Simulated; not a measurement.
An input for the program (FeS2 (Pa-3)):

```yaml
crystal:
  lattice:
    - [5.4178, 0.0, 0.0]
    - [0.0, 5.4178, 0.0]
    - [0.0, 0.0, 5.4178]
  atoms:
    - { symbol: Fe, position: [0.0, 0.0, 0.0] }
    - { symbol: Fe, position: [0.5, 0.0, 0.5] }
    - { symbol: Fe, position: [0.5, 0.5, 0.0] }
    - { symbol: Fe, position: [0.0, 0.5, 0.5] }
    - { symbol: S, position: [0.38482, 0.38482, 0.38482] }
    - { symbol: S, position: [0.11518, 0.61518, 0.88482] }
    - { symbol: S, position: [0.88482, 0.11518, 0.61518] }
    - { symbol: S, position: [0.61518, 0.88482, 0.11518] }
    - { symbol: S, position: [0.61518, 0.61518, 0.61518] }
    - { symbol: S, position: [0.88482, 0.38482, 0.11518] }
    - { symbol: S, position: [0.11518, 0.88482, 0.38482] }
    - { symbol: S, position: [0.38482, 0.11518, 0.88482] }
kpoints:
  mp_grid: { grid: [6, 6, 6] }
  band_path:
    path:
      - [0.0, 0.0, 0.0]
      - [0.0, 0.5, 0.0]
      - [0.5, 0.5, 0.0]
      - [0.5, 0.5, 0.5]
      - [0.5, 0.0, 0.0]
      - [0.0, 0.45, 0.0]
    npoints: 1
hamiltonian:
  xc: pbe
scf:
  occupations: { method: fixed }
  n_extra_bands: 8
output:
  eigenvalues: true
  write_density: true
  write_potential: true
  elf: true
  volumetric_format: npy
```

```sh
dft run input.yaml --threads 3 --pin off --max-ram 92160MiB --backend cuda --events-out ev --progress --plain --runs-dir out --devices 1 --max-vram 13GiB
```

Question: How long will it take on 1 × NVIDIA H100 80GB HBM3 (shared by 6 runs) with 3 threads of AMD EPYC 7R13 (Zen 3), shared host, and how much memory?

It took 15 s; on shared hardware allow 7.5 s to 30 s. Peak host memory was 0.95 GiB. The sizes that set the cost: 3071 plane waves a state, 24 irreducible k points and 8 SCF cycles.

[Paths, hosts, dates, memory and timing lines, banners, echoed tables and standing remarks are left out of the program output.]

[Logs are printed without paths, hosts, clocks, repeated set-up lines and the standing remarks that a program may print on its own settings, such as how far it seeks lower states.]

[Runs of the session that timed out or met a known fault of the program may be left out.]

[Cells called generated may have been cut or substituted from an entry of the Crystallography Open Database or the Materials Project.]

[Hosts, paths, dates, database ids (printed as entryN), source tags and the programs' standing remarks are cut or masked in the printed files.]
